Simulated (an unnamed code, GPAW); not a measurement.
## Polarisability and absorbance of two-dimensional SrSn2N2 (model structure)

A sheet has no bulk dielectric constant, so the results for SrSn2N2 (model structure) are given per area. The cell was made here by substitution or stacking, whether or not such a phase is known. The cell is first relaxed with the unnamed code.

Calculated with GPAW 26.7.0; DFT, RPBE, plane-wave PAW (GPAW data sets), scalar-relativistic, RPA, optical limit.

## (1) The structure

The cell holds 5 atoms: 2 Sn, 1 Sr and 2 N. Cell: a = 3.511 Å, b = 3.511 Å, c = 35.182 Å, α = 90.0°, β = 90.0°, γ = 120.0°. All Pb replaced by Sn in a single layer of SrPb2N2. Vacuum lies along c. The height across the vacuum is the one that the program set for its solve, not the one typed.

## (2) Relaxation

The structure was built or cut out here, so it is relaxed before any spectrum is computed.

This step: DFT, RPBE, plane-wave PAW, default files, scalar-relativistic, relaxation (unnamed code).

Contents of input.yaml:

```yaml
crystal:
  lattice:
    - [3.51066548, 0.0, 0.0]
    - [-1.75533275, 3.04032549, 0.0]
    - [0.0, 0.0, 21.80736046]
  atoms:
    - { symbol: Sn, position: [0.0, 0.0, 0.36951588] }
    - { symbol: Sn, position: [0.33333333, 0.66666667, 0.63048412] }
    - { symbol: Sr, position: [0.66666667, 0.33333333, 0.5] }
    - { symbol: "N", position: [0.0, 0.0, 0.57345175] }
    - { symbol: "N", position: [0.33333333, 0.66666667, 0.42654825] }
  periodic: [true, true, false]
kpoints:
  mp_grid: { grid: [7, 7, 1] }
scf:
  occupations: { method: fermi_dirac, width: 0.05 }
hamiltonian:
  xc: rpbe
output:
  forces: true
  stress: true
  write_density: true
  write_potential: true
  elf: true
  volumetric_format: npy
relax:
  f_tol: 0.02
  max_steps: 50
  cell: {}
```

Launch:

```console
> dft run input.yaml --threads 1 --pin off --max-ram 4096MiB --backend cpu --events-out ev --progress --plain --runs-dir out
```

Numbers of over 12 decimals in the logs are rounded to 6 here.

The program printed:

```text
Warning: crystal.periodic: the lattice vector that does not repeat stood 0.000° off the slab's normal, 21.807 Å along it as the deck builds it. The run solves the slab on a vector along the normal, 35.182 Å long, with every atom where it was (on the deck's vector they left 16.12 Å outside them, and the widest stretch free of ions among them is 1.60 Å). A fractional position that the run reports is one of the run's ce [...]
crystal.periodic: the lattice vector that does not repeat stood 0.000° off the slab's normal, 21.807 Å along it as the deck builds it. The run solves the slab on a vector along the normal, 35.182 Å long, with every atom where it was (on the deck's vector they left 16.12 Å outside them, and the widest stretch free of ions among them is 1.60 Å). A fractional position that the run reports is one of the run's cell, which [...]
Engine: dft, aarch64-unknown-linux-gnu
Pseudopotentials: kind: paw
Pseudopotential: Sn, paw, valence charge 14, recommended cutoff 420 eV (normal), Sn.paw
Pseudopotential: Sr, paw, valence charge 10, recommended cutoff 420 eV (normal), Sr.paw
Pseudopotential: N, paw, valence charge 5, recommended cutoff 420 eV (normal), N.paw
Functional definition: RPBE
  parameter kappa = 0.804
  parameter beta = 0.066725
  exchange = rpbe_x(kappa = kappa, mu = beta*pi^2/3)
  correlation = pbe_c(beta = beta)
Crystal: 5 atoms, lattice volume = 375.518 Å³
Basis set: ecut = 420 eV, 7335 PW (Γ), exchange–correlation on 48×48×480 points (8 copies of the dense FFT grid, shifted against one another)
Bands: 29, of which v1, the nominal top of the filled ones, is band 24 counted from 1 (23 counted from 0)
Symmetry: 12 space group operations
Space group: P-3m1 (ITA 164), of the structure as read, at distance tolerance 7.2e-5 Å
k-points: 8 of 49
Non-local potential: Sn, projectors of the file, l = 0: 2, l = 1: 2, l = 2: 2, l = 3: 2
Non-local potential: Sr, projectors of the file, l = 0: 3, l = 1: 2, l = 2: 2
Non-local potential: N, projectors of the file, l = 0: 2, l = 1: 2, l = 2: 1
PAW form: soft (Blöchl's): semilocal exchange-correlation on the pseudo side does not see the compensation charge
PAW frozen core: Sn, regenerated for the run's functional, and the local potential with it (the file was generated under x = pbe(κ = 0.804, μ = 0.219515), c = pbe(β = 0.066725))
PAW frozen core: Sr, regenerated for the run's functional, and the local potential with it (the file was generated under x = pbe(κ = 0.804, μ = 0.219515), c = pbe(β = 0.066725))
PAW frozen core: N, regenerated for the run's functional, and the local potential with it (the file was generated under x = pbe(κ = 0.804, μ = 0.219515), c = pbe(β = 0.066725))
PAW one-centre angular grid: Sn, 590 points (default); XC on 64 Gauss nodes
PAW one-centre angular grid: Sr, 110 points (default); XC on 64 Gauss nodes
PAW one-centre angular grid: N, 110 points (default); XC on 64 Gauss nodes
Initial density: superposition of atomic densities (neutral atoms: chi_scale 0, normalization atom), corrected by the library's trained network
Initial wavefunctions: pseudopotential atomic-orbital guess
Functional: x = rpbe, c = pbe(β = 0.066725)
SCF iter   1: F=—  HF=-16388.337458 eV  |F-HF|=—  |Δ(HF+E_count)|=         —  Δρ=2.10e-3  dr2=2.79e-2  ethr=1.77e-3  ⟨swp⟩=16.2  Hψ=1922  notcnv=0
preconditioner: auto → Resta (q_TF=auto, 1.936 Å⁻¹)  ε∞=1.6  [insulator: Δε(μ)=1.774 eV  Ē_g=16.778 eV  σ=0.050 eV  W_gap=1.00  n_scr=20 (ndim 8)  ℏωp=13.0 eV  f_vac=0.714  D(μ)=0.00/eV (n_scr^D=0)  ε∞_Penn≈1.6  vacuum switching on, ρ_ref=2.0e-2 e/Å³]
SCF iter   2: F=—  HF=-16388.334294 eV  |F-HF|=—  |Δ(HF+E_count)|=   3.16e-3  Δρ=1.62e-3  dr2=1.97e-2  ethr=5.82e-5  ⟨swp⟩=3.8  Hψ=603  notcnv=0  defer=5
SCF iter   3: F=—  HF=-16388.332722 eV  |F-HF|=—  |Δ(HF+E_count)|=   1.57e-3  Δρ=8.60e-4  dr2=7.26e-3  ethr=4.10e-5  ⟨swp⟩=2.8  Hψ=363  notcnv=0  defer=5
SCF iter   4: F=—  HF=-16388.332177 eV  |F-HF|=—  |Δ(HF+E_count)|=   5.46e-4  Δρ=4.14e-4  dr2=1.13e-3  ethr=1.51e-5  ⟨swp⟩=2.6  Hψ=274  notcnv=0  defer=5
SCF iter   5: F=—  HF=-16388.332258 eV  |F-HF|=—  |Δ(HF+E_count)|=   8.17e-5  Δρ=1.08e-4  dr2=5.81e-5  ethr=2.35e-6  ⟨swp⟩=3.1  Hψ=380  notcnv=0  defer=5
SCF iter   6: F=—  HF=-16388.332342 eV  |F-HF|=—  |Δ(HF+E_count)|=   8.34e-5  Δρ=4.15e-5  dr2=7.29e-6  ethr=1.21e-7  ⟨swp⟩=3.0  Hψ=492  notcnv=0  defer=5
SCF iter   7: F=—  HF=-16388.332343 eV  |F-HF|=—  |Δ(HF+E_count)|=   1.37e-6  Δρ=1.15e-5  dr2=7.41e-7  ethr=1.52e-8  ⟨swp⟩=3.4  Hψ=536  notcnv=0  defer=5
SCF iter   8: F=—  HF=-16388.332343 eV  |F-HF|=—  |Δ(HF+E_count)|=   2.48e-7  Δρ=4.91e-6  dr2=1.55e-7  ethr=1.54e-9  ⟨swp⟩=3.0  Hψ=478  notcnv=0  defer=5
SCF iter   9: F=-16388.332343 eV  HF=-16388.332343 eV  |F-HF|=1.59e-9  |Δ(HF+E_count)|=   1.16e-8  Δρ=1.22e-6  dr2=7.43e-9  ethr=2.08e-10  ⟨swp⟩=15.6  Hψ=2486  notcnv=0
SCF 1 converged in 9 iterations: F = -16388.332343 eV  dr2 = 7.43e-9
  greatest PAW one-centre occupation: 0.991 electrons in one spin orbital (limit 2), on the Sn atom at site 1 (counted from 0), in its partial waves of l = 2
relax step   1: F+E_penalty+E_count = -16388.33234332 eV  Δ(F+E_penalty+E_count) = +0.000e0 eV  max|allowed force component| = 4.153e-1 eV/Å  Δτ_max = 0.0000 Å  P = +1.129 N/m  Ω = 375.518 Å³  fix = [c, alpha, beta]  reactions: c +0.000 N/m  (9 SCF iters, dr2 threshold 1.00e-7 eV, accepted)
Crystal: 5 atoms, lattice volume = 375.050 Å³
Basis set: ecut = 420 eV, 7323 PW (Γ), exchange–correlation on 48×48×480 points (8 copies of the dense FFT grid, shifted against one another)
Initial density: handed on by an earlier stage of this run
Initial wavefunctions: those handed on with the density
iter 1 solved again at ethr=1.19e-3 eV; its pass at ethr=3.10e-3 eV (dr2=5.71e-1 eV) is discarded
SCF iter   1: F=—  HF=-16388.474236 eV  |F-HF|=—  |Δ(HF+E_count)|=         —  Δρ=8.77e-3  dr2=5.76e-1  ethr=1.19e-3  ⟨swp⟩=1.5  Hψ=1695  notcnv=0
preconditioner: auto → Resta (q_TF=auto, 1.937 Å⁻¹)  ε∞=1.6  [insulator: Δε(μ)=1.862 eV  Ē_g=16.649 eV  σ=0.050 eV  W_gap=1.00  n_scr=20 (ndim 8)  ℏωp=13.0 eV  f_vac=0.701  D(μ)=0.00/eV (n_scr^D=0)  ε∞_Penn≈1.6  vacuum switching on, ρ_ref=2.0e-2 e/Å³]
SCF iter   2: F=—  HF=-16388.361963 eV  |F-HF|=—  |Δ(HF+E_count)|=   1.12e-1  Δρ=3.78e-3  dr2=1.40e-1  ethr=1.19e-3  ⟨swp⟩=5.0  Hψ=522  notcnv=0  defer=2
SCF iter   3: F=—  HF=-16388.347906 eV  |F-HF|=—  |Δ(HF+E_count)|=   1.41e-2  Δρ=3.40e-3  dr2=6.62e-2  ethr=2.92e-4  ⟨swp⟩=4.6  Hψ=510  notcnv=0  defer=3
[...]
SCF iter   3: F=—  HF=-16388.396206 eV  |F-HF|=—  |Δ(HF+E_count)|=   2.94e-3  Δρ=1.69e-3  dr2=1.87e-2  ethr=6.29e-5  ⟨swp⟩=4.0  Hψ=540  notcnv=0  defer=1
SCF iter   4: F=—  HF=-16388.394465 eV  |F-HF|=—  |Δ(HF+E_count)|=   1.74e-3  Δρ=8.64e-4  dr2=2.41e-3  ethr=3.89e-5  ⟨swp⟩=2.1  Hψ=311  notcnv=0  defer=1
SCF iter   5: F=—  HF=-16388.394146 eV  |F-HF|=—  |Δ(HF+E_count)|=   3.20e-4  Δρ=3.24e-4  dr2=2.36e-4  ethr=5.03e-6  ⟨swp⟩=3.1  Hψ=384  notcnv=0  defer=1
SCF iter   6: F=—  HF=-16388.394213 eV  |F-HF|=—  |Δ(HF+E_count)|=   6.79e-5  Δρ=6.60e-5  dr2=9.33e-6  ethr=4.92e-7  ⟨swp⟩=3.1  Hψ=473  notcnv=0  defer=1
SCF iter   7: F=—  HF=-16388.394219 eV  |F-HF|=—  |Δ(HF+E_count)|=   5.39e-6  Δρ=1.72e-5  dr2=1.25e-6  ethr=1.94e-8  ⟨swp⟩=3.1  Hψ=503  notcnv=0  defer=1
SCF iter   8: F=-16388.394219 eV  HF=-16388.394219 eV  |F-HF|=1.64e-8  |Δ(HF+E_count)|=   2.75e-7  Δρ=3.63e-6  dr2=5.51e-8  ethr=1.04e-9  ⟨swp⟩=17.4  Hψ=2743  notcnv=0
SCF 3 converged in 8 iterations: F = -16388.394219 eV  dr2 = 5.51e-8
relax step   3: F+E_penalty+E_count = -16388.39421853 eV  Δ(F+E_penalty+E_count) = -5.166e-2 eV  max|allowed force component| = 4.547e-2 eV/Å  Δτ_max = 0.0969 Å  P = -0.355 N/m  Ω = 377.131 Å³  energy of the carried Pulay correction = -5.077e-4 eV  fix = [c, alpha, beta]  reactions: c -0.000 N/m  (8 SCF iters, dr2 threshold 5.00e-7 eV, accepted)
[...]
relax step   4: F+E_penalty+E_count = -16388.39486275 eV  Δ(F+E_penalty+E_count) = -6.442e-4 eV  max|allowed force component| = 2.566e-2 eV/Å  Δτ_max = 0.0053 Å  P = -0.173 N/m  Ω = 376.517 Å³  energy of the carried Pulay correction = -3.147e-4 eV  fix = [c, alpha, beta]  reactions: c -0.000 N/m  (6 SCF iters, dr2 threshold 1.29e-7 eV, accepted)
[...]
relax step   5: F+E_penalty+E_count = -16388.39533344 eV  Δ(F+E_penalty+E_count) = -4.707e-4 eV  max|allowed force component| = 8.809e-3 eV/Å  Δτ_max = 0.0032 Å  P = +0.043 N/m  Ω = 375.531 Å³  energy of the carried Pulay correction = -4.057e-6 eV  fix = [c, alpha, beta]  reactions: c +0.000 N/m  (6 SCF iters, dr2 threshold 4.11e-8 eV, accepted)
Initial wavefunctions: pseudopotential atomic-orbital guess (no wavefunctions were taken with the density)
iter 1 solved again at ethr=7.30e-6 eV; its pass at ethr=3.10e-3 eV (dr2=3.50e-3 eV) is discarded
SCF iter   1: F=—  HF=-16388.395291 eV  |F-HF|=—  |Δ(HF+E_count)|=         —  Δρ=9.53e-6  dr2=2.92e-7  ethr=7.30e-6  ⟨swp⟩=4.6  Hψ=2735  notcnv=0
eigensolver tolerance schedule: the retry pair's looser diagonalisation over-reported the residual by 11998.33 of it (diagonalisation noise at an unbounded share of the residual, at the tolerance the schedule requests for it); recorded, not acted on — ethr = c·dr2/N_el stays at c = 1.0e-1
preconditioner: auto → Resta (q_TF=auto, 1.936 Å⁻¹)  ε∞=1.6  [insulator: Δε(μ)=1.783 eV  Ē_g=16.727 eV  σ=0.050 eV  W_gap=1.00  n_scr=20 (ndim 8)  ℏωp=13.0 eV  f_vac=0.709  D(μ)=0.00/eV (n_scr^D=0)  ε∞_Penn≈1.6  vacuum switching on, ρ_ref=2.0e-2 e/Å³]
SCF iter   2: F=—  HF=-16388.395348 eV  |F-HF|=—  |Δ(HF+E_count)|=   5.70e-5  Δρ=1.13e-5  dr2=5.40e-7  ethr=6.08e-10  ⟨swp⟩=6.4  Hψ=1038  notcnv=0
SCF iter   3: F=—  HF=-16388.395348 eV  |F-HF|=—  |Δ(HF+E_count)|=   1.11e-7  Δρ=3.80e-6  dr2=7.19e-8  ethr=6.08e-10  ⟨swp⟩=2.2  Hψ=317  notcnv=0
SCF iter   4: F=—  HF=-16388.395348 eV  |F-HF|=—  |Δ(HF+E_count)|=   9.85e-9  Δρ=3.43e-6  dr2=3.81e-8  ethr=1.50e-10  ⟨swp⟩=2.8  Hψ=353  notcnv=0
SCF iter   5: F=—  HF=-16388.395348 eV  |F-HF|=—  |Δ(HF+E_count)|=   7.39e-9  Δρ=1.26e-6  dr2=4.57e-9  ethr=7.94e-11  ⟨swp⟩=3.5  Hψ=469  notcnv=0
SCF iter   6: F=—  HF=-16388.395348 eV  |F-HF|=—  |Δ(HF+E_count)|=  3.86e-10  Δρ=1.72e-7  dr2=2.37e-10  ethr=9.52e-12  ⟨swp⟩=3.5  Hψ=496  notcnv=0
SCF iter   7: F=—  HF=-16388.395348 eV  |F-HF|=—  |Δ(HF+E_count)|=  7.64e-11  Δρ=2.17e-7  dr2=1.56e-10  ethr=1.00e-12  ⟨swp⟩=2.6  Hψ=461  notcnv=0
SCF iter   8: F=—  HF=-16388.395348 eV  |F-HF|=—  |Δ(HF+E_count)|=  8.73e-11  Δρ=1.11e-7  dr2=4.67e-11  ethr=1.00e-12  ⟨swp⟩=1.6  Hψ=271  notcnv=0
SCF iter   9: F=-16388.395348 eV  HF=-16388.395348 eV  |F-HF|=4.37e-11  |Δ(HF+E_count)|=  3.64e-12  Δρ=5.63e-8  dr2=9.55e-12  ethr=1.00e-12  ⟨swp⟩=13.8  Hψ=1810  notcnv=0
SCF 6 converged in 9 iterations: F = -16388.395348 eV  dr2 = 9.55e-12
relax step   6: F+E_penalty+E_count = -16388.39534772 eV  Δ(F+E_penalty+E_count) = -1.428e-5 eV  max|allowed force component| = 8.821e-3 eV/Å  Δτ_max = 0.0000 Å  P = +0.041 N/m  Ω = 375.531 Å³  fix = [c, alpha, beta]  reactions: c +0.000 N/m  stress off target by 4.14e-2 N/m on what of the cell is left free  SCF on the basis re-selected at this cell (its energy is not comparable with the rows above)  (9 SCF iters)
basis re-selected at this cell: Δ(F+E_penalty+E_count) = -1.428e-5 eV, ΔP = -0.001 N/m vs the last step (what re-selecting the basis moved, of the pressure what is left beyond the Pulay correction that the steps carried, after the strain that the cell walked since its last selection, with what the two solves' SCF thresholds leave and, on support functions, any second-order correction that the steps lacked; it is no m [...]
SCF converged after 9 iterations
Free energy (F): -16388.395348 eV
Harris-Foulkes:  -16388.395348 eV  (|F-HF|=4.37e-11)
Internal energy: -16388.395348 eV  (E = F + TS)
E sigma→0 (E₀):  -16388.395348 eV
Fermi energy:    -4.374259 eV
--- Per-component energies (eV) ---
  E_band       = -916.428104
  E_kinetic    = 873.275024
  E_local      = -119964.829872  (includes V_loc(G=0)·N_el)
  E_nonlocal   = 224.912617
  E_hartree    = 59619.445651
  E_xc         = -1061.164172
  E_vxc        = -505.792963  (∫ρ·V_xc dr)
  E_paw        = -11243.399870  (= ΣΔE_a)
  E_vpaw       = -782.884489  (= ΣTr[D̂ρ^β])
  E_aug_tail   = 0.000179  (compensation charges beyond the density's cutoff)
  E_ewald      = 55163.416002
  E_core_change = -0.050906  (= ΣΔE_core)
  E_smearing   = -0.000000  (= −TS)
  E_closure    = 0.000000  (closes the sum)
  Σ components = -16388.395348   (vs F -16388.395348, Δ=0.00e0)
--- Forces (eV/Å), atoms counted from 1 ---
  atom   1  Sn     0.00000000     0.00000000    -0.00818522
  atom   2  Sn    -0.00000000    -0.00000000     0.00818522
  atom   3  Sr    -0.00000000     0.00000000     0.00000000
  atom   4  N     -0.00000000    -0.00000000    -0.00882096
  atom   5  N      0.00000000     0.00000000     0.00882096
  max |Σ_I F_I| component: 4.63e-18 eV/Å
--- 2D stress c σ (N/m, compression-positive) ---
        0.041440       0.000000       0.000000
        0.000000       0.041440       0.000000
        0.000000       0.000000       0.000000
  P = ½ c Tr σ = 0.0414 N/m
--- Band table (eV; the first three rows and the last of 8) ---
  k-point 0: bands = [... 20 lower, -6.3477, -5.9208, -5.9208, -5.2951, -3.5117, -2.9575, -1.1558, -0.3604, ... 1 higher]
  k-point 1: bands = [... 20 lower, -6.4682, -6.1289, -6.0092, -5.3921, -2.6531, -2.3962, -1.0406, -0.4396, ... 1 higher]
  k-point 2: bands = [... 20 lower, -6.8122, -6.4774, -5.8516, -5.3951, -2.4896, -2.1183, -1.3508, -0.8693, ... 1 higher]
  k-point 7: bands = [... 20 lower, -7.4425, -7.3677, -5.6092, -5.4919, -2.6002, -2.5740, -1.3204, -1.0982, ... 1 higher]
  the weakly bound empty levels are not read free of the cell's end (no_gap_told)
--- Relaxed structure (5 steps of the walk, 5 accepted, 1 SCFs on fresh bases) ---
  F+E_penalty+E_count = -16388.39534772 eV   max|allowed force component| = 8.821e-3 eV/Å   (the final SCF, on the basis selected at the relaxed cell)
  cell:  # Å, volume = 375.5309 Å³
    - [3.510726, 5.773601493665954e-9, 0]
    - [-1.755363, 3.040378, 0]
    - [0, 0, 35.182057]
  atoms:
    - { symbol: Sn, position: [2.2204460616580223e-17, 2.3684757708398862e-17, 0.226373] }
    - { symbol: Sn, position: [0.333333, 0.666667, 0.393470] }
    - { symbol: Sr, position: [0.666667, 0.333333, 0.309922] }
    - { symbol: N, position: [2.2204460616580223e-17, 2.3684757708398862e-17, 0.358252] }
    - { symbol: N, position: [0.333333, 0.666667, 0.261591] }
```

Run time: 42 s. Hardware: 1 thread of Arm Neoverse V1, shared host; peak memory 0.55 GiB.

With the open boundary the program solves in a cell lengthened to 35.2 Å along the normal; volumes below are of that cell.

Step by step:

```csv
step,energy less that of the first step (eV),largest force component (eV/Å),volume (Å³)
1,0.0000,0.4153,375.52
2,-0.0102,0.4625,375.05
3,-0.0619,0.0455,377.13
4,-0.0625,0.0257,376.52
5,-0.0630,0.0088,375.53
6*,-0.0630,0.0088,375.53
```

Relaxation steps marked * repeat the geometry before them on a plane-wave basis chosen anew for their cell, so energy and pressure can jump there.

Forces are held to the 12 operations that the run works with; a distortion that breaks them can't arise in this run.

```csv
cell as run,before,after,change
a (Å),3.511,3.511,+0.0 %
b (Å),3.511,3.511,+0.0 %
```

The atoms that moved most (Å, along periodic axes as changes of fractional coordinates times the final cell, across vacuum about the mean position):

```csv
atom,dx,dy,dz,length
N4,0.000,0.000,0.099,0.099
N5,0.000,0.000,-0.099,0.099
Sn1,0.000,0.000,-0.094,0.094
Sn2,0.000,0.000,0.094,0.094
```

The relaxed structure:

```
Sn Sr N
1.0
     3.51073    0.00000    0.00000
    -1.75536    3.04038    0.00000
     0.00000    0.00000   35.18206
Sn Sr N
2 1 2
Direct
  0.00000 0.00000 0.22637
  0.33333 0.66667 0.39347
  0.66667 0.33333 0.30992
  0.00000 0.00000 0.35825
  0.33333 0.66667 0.26159
```

The relaxation ends with a largest force component of 0.0088 eV/Å.

[end of part 1 of 2]

[Machine, clock and banner lines and Python warnings are left out of the logs.]

[Logs are printed without paths, hosts, clocks, repeated set-up lines and the standing remarks that a program may print on its own settings, such as how far it seeks lower states.]

[Hosts, paths, dates, database ids (printed as entryN), source tags and the programs' standing remarks are cut or masked in the printed files.]
